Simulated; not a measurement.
# Charge state +1 of La_Mg in MgF2 (P4_2/mnm), part 2 of 2

Aim: the structure, spin and electronic states of La_Mg in MgF2 (P4_2/mnm) with charge +1. The model is a cell of 72 host atoms with 1 Mg taken out and 1 La put in.

Plane-wave PAW DFT, PBEsol; relaxation and single points of a defect supercell at fixed charge in a uniform background.

So far: The starting structure; Relaxing the atoms, PBEsol.

### Step 3. Single point

Level of this step: plane-wave PAW DFT, PBEsol; single point of a charged defect supercell on the structure relaxed with PBEsol; PAW set soft_1.

The relaxed structure is kept and the sampling changed to a 2×2×2 shifted mesh. This run also reports how far each state near the gap is spread.

The sampling is now a 2×2×2 shifted mesh.

qp1.point/input.yaml reads:

```yaml
crystal:
  checkpoint: "../qp1.relax.run"
  host: checkpoint
total_charge: 1
basis:
  ecutwfc: 420
  xc_grid: 2
hamiltonian:
  xc: pbesol
  pseudopotentials: { kind: paw, paw: { folder: soft_1 }, xc_functional: pbe }
kpoints:
  mp_grid: { grid: [2, 2, 2], shift: [0.5, 0.5, 0.5] }
scf:
  occupations: { method: fermi_dirac, width: 0.01 }
  max_iter: 80
output:
  forces: true
  eigenvalues: true
  charged_corrections:
    epsilon: [2.03, 2.03, 2.06]
    static_epsilon: [5.73, 5.73, 4.84]
    defect_position: [0.5, 0.5, 0.666667]
  eigenstates: { localisation: true }
  populations: true
  band_densities: [{ bands: [v1, v1] }, { bands: [c1, c1] }]
  write_density: true
  write_potential: true
  volumetric_format: npy
  elf: true
checkpoint:
  read: "../qp1.relax.run"
  write: "../qp1.point.run"
  compress: false
  write_wavefunctions: false
  write_every: 100000
```

On the command line:

```
> dft run input.yaml --threads 4 --pin off --max-ram 7536MiB --backend cpu --events-out ev --progress --plain --runs-dir out
```

Numbers of over 12 decimals in the logs are rounded to 6 here.

What it wrote:

```text
[...]
crystal.checkpoint: the structure is that of <dir>, a `relax` run, at its step 11: its result, under pbesol at a charge of 1 e; 72 atoms read, 0 with a starting moment; crystal.structure_sha256 for this input is
La: projections on atomic orbitals take those of the free atom [Kr 4d10] 4f0 5s2 5p6 5d1 6s2, of charge +0.00 (hamiltonian.pseudopotentials.projection_atoms); the dataset's partial waves leave at most 1.9e-5 of an orbital's norm unspanned inside its sphere
[...]
Crystal: 72 atoms, lattice volume = 791.292 Å³
Basis set: ecut = 420 eV, 15483 PW (Γ), exchange–correlation on 128×128×128 points (8 copies of the dense FFT grid, shifted against one another)
Bands: 360, of which v1, the nominal top of the filled ones, is band 288 counted from 1 (287 counted from 0)
Symmetry: 1 space group operations
[...]
k-points: 4 of 8 (time reversal used)
[...]
SCF iter   3: F=-88687.311840 eV  HF=-88687.311840 eV  |F-HF|=8.09e-9  |Δ(HF+E_count)|=   4.84e-7  Δρ=2.46e-6  dr2=2.19e-8  ethr=1.74e-11  ⟨swp⟩=10.0  Hψ=8990  notcnv=0
SCF 1 converged in 3 iterations: F = -88687.311840 eV  dr2 = 2.19e-8
[...]
SCF converged after 3 iterations
Free energy (F): -88687.311840 eV
[...]
Internal energy: -88687.311840 eV  (E = F + TS)
E sigma→0 (E₀):  -88687.311840 eV
Fermi energy:    5.895668 eV
[...]
--- Forces (eV/Å), atoms counted from 1 ---
  atom   1  Mg    -0.00028068    -0.00114371     0.00005351
  atom   2  Mg    -0.00027889     0.00010233    -0.00084940
  [... 12 atoms left out ...]
  atom  15  F      0.00286834     0.00094008    -0.00019189
  [... 12 atoms left out ...]
  atom  28  F     -0.00032536    -0.00015042    -0.00079664
  [... 5 atoms left out ...]
  atom  34  F     -0.00048544    -0.00049051     0.00068738
  atom  35  F      0.00226129     0.00041898    -0.00004162
  [... 12 atoms left out ...]
  atom  48  F     -0.00207068     0.00201900     0.00332620
  [... 5 atoms left out ...]
  atom  54  F     -0.00243171     0.00192044    -0.00312511
  [... 1 atom left out ...]
  atom  56  Mg     0.00016640    -0.00051267    -0.00232462
  [... 5 atoms left out ...]
  atom  62  Mg     0.00034351    -0.00037408     0.00237653
  [... 5 atoms left out ...]
  atom  68  La    -0.00446450     0.00599302     0.00041444
  [... 2 atoms left out ...]
  atom  71  F     -0.00009224    -0.00348947    -0.00006321
  [... 1 atom left out ...]
  max |Σ_I F_I| component: 2.41e-5 eV/Å
[...]
F Makov-Payne    = n/a  (the rows are of the electrons' constant alone; dft place-levels tells what screens the charge)
[...]
--- Band table (eV) ---
[...]
[... further k-points left out ...]
--- Löwdin populations: 72 sites ---
  site symbol       q [e]
     0     Mg      8.3425
     1     Mg      8.3416
  [... 12 atoms left out ...]
    14      F      7.5616
  [... 12 atoms left out ...]
    27      F      7.5499
  [... 5 atoms left out ...]
    33      F      7.5499
    34      F      7.7226
  [... 12 atoms left out ...]
    47      F      7.6036
  [... 5 atoms left out ...]
    53      F      7.6036
  [... 1 atom left out ...]
    55     Mg      8.3367
  [... 5 atoms left out ...]
    61     Mg      8.3367
  [... 5 atoms left out ...]
    67     La      9.9868
  [... 2 atoms left out ...]
    70      F      7.5621
  [... 1 atom left out ...]
  spilling = 0.004113 (of n_electrons = 576.000000)
--- Band densities, each state counted as filled ---
  window                                       electrons  max residual (eV)  cut levels
  bands: [v1, v1]                               2.000000             1.1e-9           0
  bands: [c1, c1]                               2.000000             1.2e-4           0
```

Elapsed: 78 s, on 4 threads of Arm Neoverse V1, shared host; peak memory 4.9 GiB; 5.1 min of CPU time.

Under PBEsol at a 2×2×2 shifted mesh the largest force component on this structure is 0.01 eV/Å.

From eigenstates.tsv, first k-point; energies on the run's zero. The participation number counts the atoms that a state is spread over, of 72; bands count from 0.

```tsv
spin	band	energy (eV)	occupation	participation	largest share on	share
both	282	2.314	2.00	28.7	F45	0.06
both	283	2.338	2.00	16.3	F24	0.16
both	284	2.356	2.00	14.8	F24	0.22
both	285	2.383	2.00	20.4	F3	0.09
both	286	2.472	2.00	15.1	F58	0.13
both	287	2.608	2.00	25.0	F24	0.11
both	288	9.184	0.00	1.1	La68	0.94
both	289	9.234	0.00	1.1	La68	0.94
both	290	9.265	0.00	1.1	La68	0.94
both	291	9.269	0.00	1.2	La68	0.93
both	292	9.393	0.00	1.2	La68	0.93
```

Under PBEsol at the first k-point of a 2×2×2 shifted mesh, the highest filled state is spread over 25 of 72 atoms, and the lowest empty one, 6.58 eV above it, is spread over 1 of 72 atoms.

Löwdin populations of the atoms near the centre, and their excess over far atoms of the same element, which can also hold differences between inequivalent host sites (the log counts sites from 0):

```tsv
atom	distance from the centre (Å)	electrons	excess
La68	0.40	9.987	-
F54	2.08	7.604	-0.171
F48	2.08	7.604	-0.171
F71	2.19	7.562	-0.212
F15	2.20	7.562	-0.213
F34	2.45	7.550	-0.225
F28	2.46	7.550	-0.225
Mg56	3.18	8.337	-0.005
```

Smooth density of the highest filled band in the ab plane at fractional z = 0.667, through the centre, with atoms of Mg and F and La within 0.45 Å of it.

Ten steps, logarithmic in the rise over the least value, from '0' (0.00 × 1e-2 Å⁻³) to '9' (3.35 × 1e-2 Å⁻³), each cell a mean:
```
00000000000000000000121000
00000000110000000001455100
00000001341000000002598431
00000003675200000002589952
00000002467410000000137741
00000000134200000100013320
00123100011000013420001100
00146310000000014642000000
00146631000110002563000000
00015631001110000342000000
00002210001111000010000000
00000000001111100000000000
00000000000011000000121000
00000000100000000001354100
00000002320000000002597310
00000014653100000002589741
00000002464100000000148731
01222000132100122200024320
02565000000000246510001100
13797320000000369752000000
02589731000000257984100000
00158631000000004663100000
00023310000000001221000000
00001000000000000000000000
```
Columns run along a (9.3 Å), rows up along b (9.3 Å). Atoms in or near the plane, at fractional coordinates: Mg at (0.99, 0.01), F at (0.34, 0.32), F at (0.14, 0.15), Mg at (0.00, 0.49), F at (0.36, 0.82), F at (0.18, 0.64), Mg at (0.50, 0.00), F at (0.85, 0.35), F at (0.65, 0.15), La at (0.47, 0.53), F at (0.85, 0.85), F at (0.67, 0.66).

Smooth density of the lowest empty band in the ab plane at fractional z = 0.667, through the centre, with atoms of Mg and F and La within 0.45 Å of it.

Ten steps, logarithmic in the rise over the least value, from '0' (0.0 Å⁻³) to '9' (2.2 Å⁻³), each cell a mean:
```
11111111111111111111111111
11111111111111111111111111
11111111111111111111111111
11111111111111111111111111
11111111111111111111111111
11111111111111111111111111
11111111111111111111111111
11111111111232111111111111
11111111112553111111111111
11111111233785011111111111
11111111257998531111111111
11111111246898742111111111
11111111110586321111111111
11111111111254111111111111
11111111111122111111111111
11111111111111111111111111
11111111111111111111111111
11111111111111111111111111
11111111111111111111111111
11111111111111111111111111
11111111111111111111111111
11111111111111111111111111
11111111111111111111111111
11111111111111111111111111
```
Columns run along a (9.3 Å), rows up along b (9.3 Å). Atoms in or near the plane, at fractional coordinates: Mg at (0.99, 0.01), F at (0.34, 0.32), F at (0.14, 0.15), Mg at (0.00, 0.49), F at (0.36, 0.82), F at (0.18, 0.64), Mg at (0.50, 0.00), F at (0.85, 0.35), F at (0.65, 0.15), La at (0.47, 0.53), F at (0.85, 0.85), F at (0.67, 0.66).

ELF in the ab plane at fractional z = 0.667, through the centre, with atoms of Mg and F and La within 0.45 Å of it. It is the smooth field of the valence electrons, not physical close to the nuclei.

Values, 13 rows by 16 columns, each cell a mean:
```
0.21 0.04 0.02 0.01 0.09 0.26 0.20 0.20 0.24 0.09 0.02 0.03 0.30 0.56 0.36 0.20
0.02 0.03 0.02 0.05 0.50 0.75 0.75 0.39 0.04 0.02 0.02 0.10 0.67 0.69 0.76 0.38
0.02 0.02 0.06 0.07 0.50 0.72 0.74 0.54 0.05 0.04 0.13 0.11 0.42 0.73 0.73 0.34
0.02 0.31 0.63 0.55 0.19 0.36 0.39 0.15 0.04 0.41 0.72 0.68 0.27 0.15 0.14 0.03
0.05 0.61 0.71 0.72 0.50 0.08 0.41 0.66 0.45 0.44 0.72 0.73 0.51 0.03 0.02 0.02
0.18 0.27 0.70 0.70 0.30 0.36 0.80 0.43 0.64 0.43 0.45 0.56 0.19 0.02 0.02 0.12
0.23 0.14 0.09 0.11 0.04 0.31 0.73 0.44 0.69 0.51 0.04 0.03 0.08 0.18 0.08 0.27
0.14 0.03 0.02 0.05 0.40 0.52 0.41 0.47 0.44 0.11 0.01 0.09 0.58 0.75 0.64 0.18
0.02 0.02 0.02 0.15 0.72 0.67 0.75 0.29 0.02 0.01 0.02 0.14 0.69 0.67 0.77 0.40
0.04 0.27 0.39 0.18 0.44 0.72 0.64 0.20 0.05 0.31 0.47 0.25 0.26 0.57 0.50 0.13
0.25 0.75 0.70 0.68 0.16 0.10 0.06 0.02 0.23 0.74 0.69 0.73 0.23 0.04 0.02 0.01
0.16 0.67 0.73 0.71 0.18 0.02 0.03 0.03 0.14 0.62 0.75 0.71 0.22 0.02 0.02 0.06
0.25 0.15 0.33 0.22 0.03 0.02 0.03 0.24 0.24 0.16 0.28 0.19 0.03 0.02 0.05 0.27
```
Columns run along a (9.3 Å), rows up along b (9.3 Å). Atoms in or near the plane, at fractional coordinates: Mg at (0.99, 0.01), F at (0.34, 0.32), F at (0.14, 0.15), Mg at (0.00, 0.49), F at (0.36, 0.82), F at (0.18, 0.64), Mg at (0.50, 0.00), F at (0.85, 0.35), F at (0.65, 0.15), La at (0.47, 0.53), F at (0.85, 0.85), F at (0.67, 0.66).

From the caveats of place-levels on the PBEsol run of this state at a 2×2×2 shifted mesh, each cut to its opening words:

- charge +1: it parts from the run at its places by a charge that spreads by about 3.1 Å along one vector (1.6 Å or more is wide), by its potential at epsilon [2.03, 2.03, [...]
- charge +1: its alignment with the host at atomic sites is doubtful: the mean over the far sites moves by +0.0710 eV from their farther parts to their nearer, more than [...]
- charge +1: its displacements don't fall off away from the defect: farther atoms stand 0.038 Å off the host's places

### Step 4. Summary of results

```yaml
charge: +1
total_moment: none, the run has no spin polarisation
energy_gained_in_the_first_finished_relaxation_of_this_state_as_set_up: 6.75 eV, from the randomly displaced start
largest_displacement_from_the_ideal_sites: 0.47 Å
neighbours_of_la68: F 2.24, F 2.24, F 2.25, F 2.25, F 2.35, F 2.35 Å
move_of_la68_off_its_site: 0.40 Å
highest_filled_state_at_the_first_k_point: spread over 25 of 72 atoms
lowest_empty_state_at_the_first_k_point: 6.58 eV above it, spread over 1 of 72 atoms
```

**Reading.** At charge +1 the cell relaxes by 6.75 eV from its start (a figure that depends in part on that start) in its first finished relaxation; after the last one (PBEsol) atoms stand up to 0.47 Å from the ideal sites; at the first k-point the highest filled state is spread over 25 of 72 atoms and the lowest empty one lies 6.58 eV above it. place-levels (PBEsol) holds charge +1 at 0 μB, and puts (+1/0) at 6.89 eV (with band filling) above the valence top, with a gap of 6.89 eV. The energy fell by 6.747 eV from the randomly displaced start; against the sites as typed, F28 ends farthest off, by 0.47 Å, once the mean shift is taken out. Against a neutral run at the same places, place-levels reads the difference in charge as wide (3.08 Å where it is widest against the cell, wide from 1.61 Å); the carrier so read can be that of either run. Keep in mind: PBEsol makes the gap too small and tends to spread out bound carriers; spin–orbit coupling, which can matter with heavy atoms, is left out.

[Logs are printed without paths, hosts, clocks, repeated set-up lines and the standing remarks that a program may print on its own settings, such as how far it seeks lower states.]

[Hosts, paths, dates, database ids (printed as entryN), source tags and the programs' standing remarks are cut or masked in the printed files.]

[A defect's name tells the site on which it was built; relaxed atoms can leave that site.]

[For some hosts the program warned that the k-mesh of the response run may be too coarse for force constants and the static dielectric constant; such warnings are not shown here.]
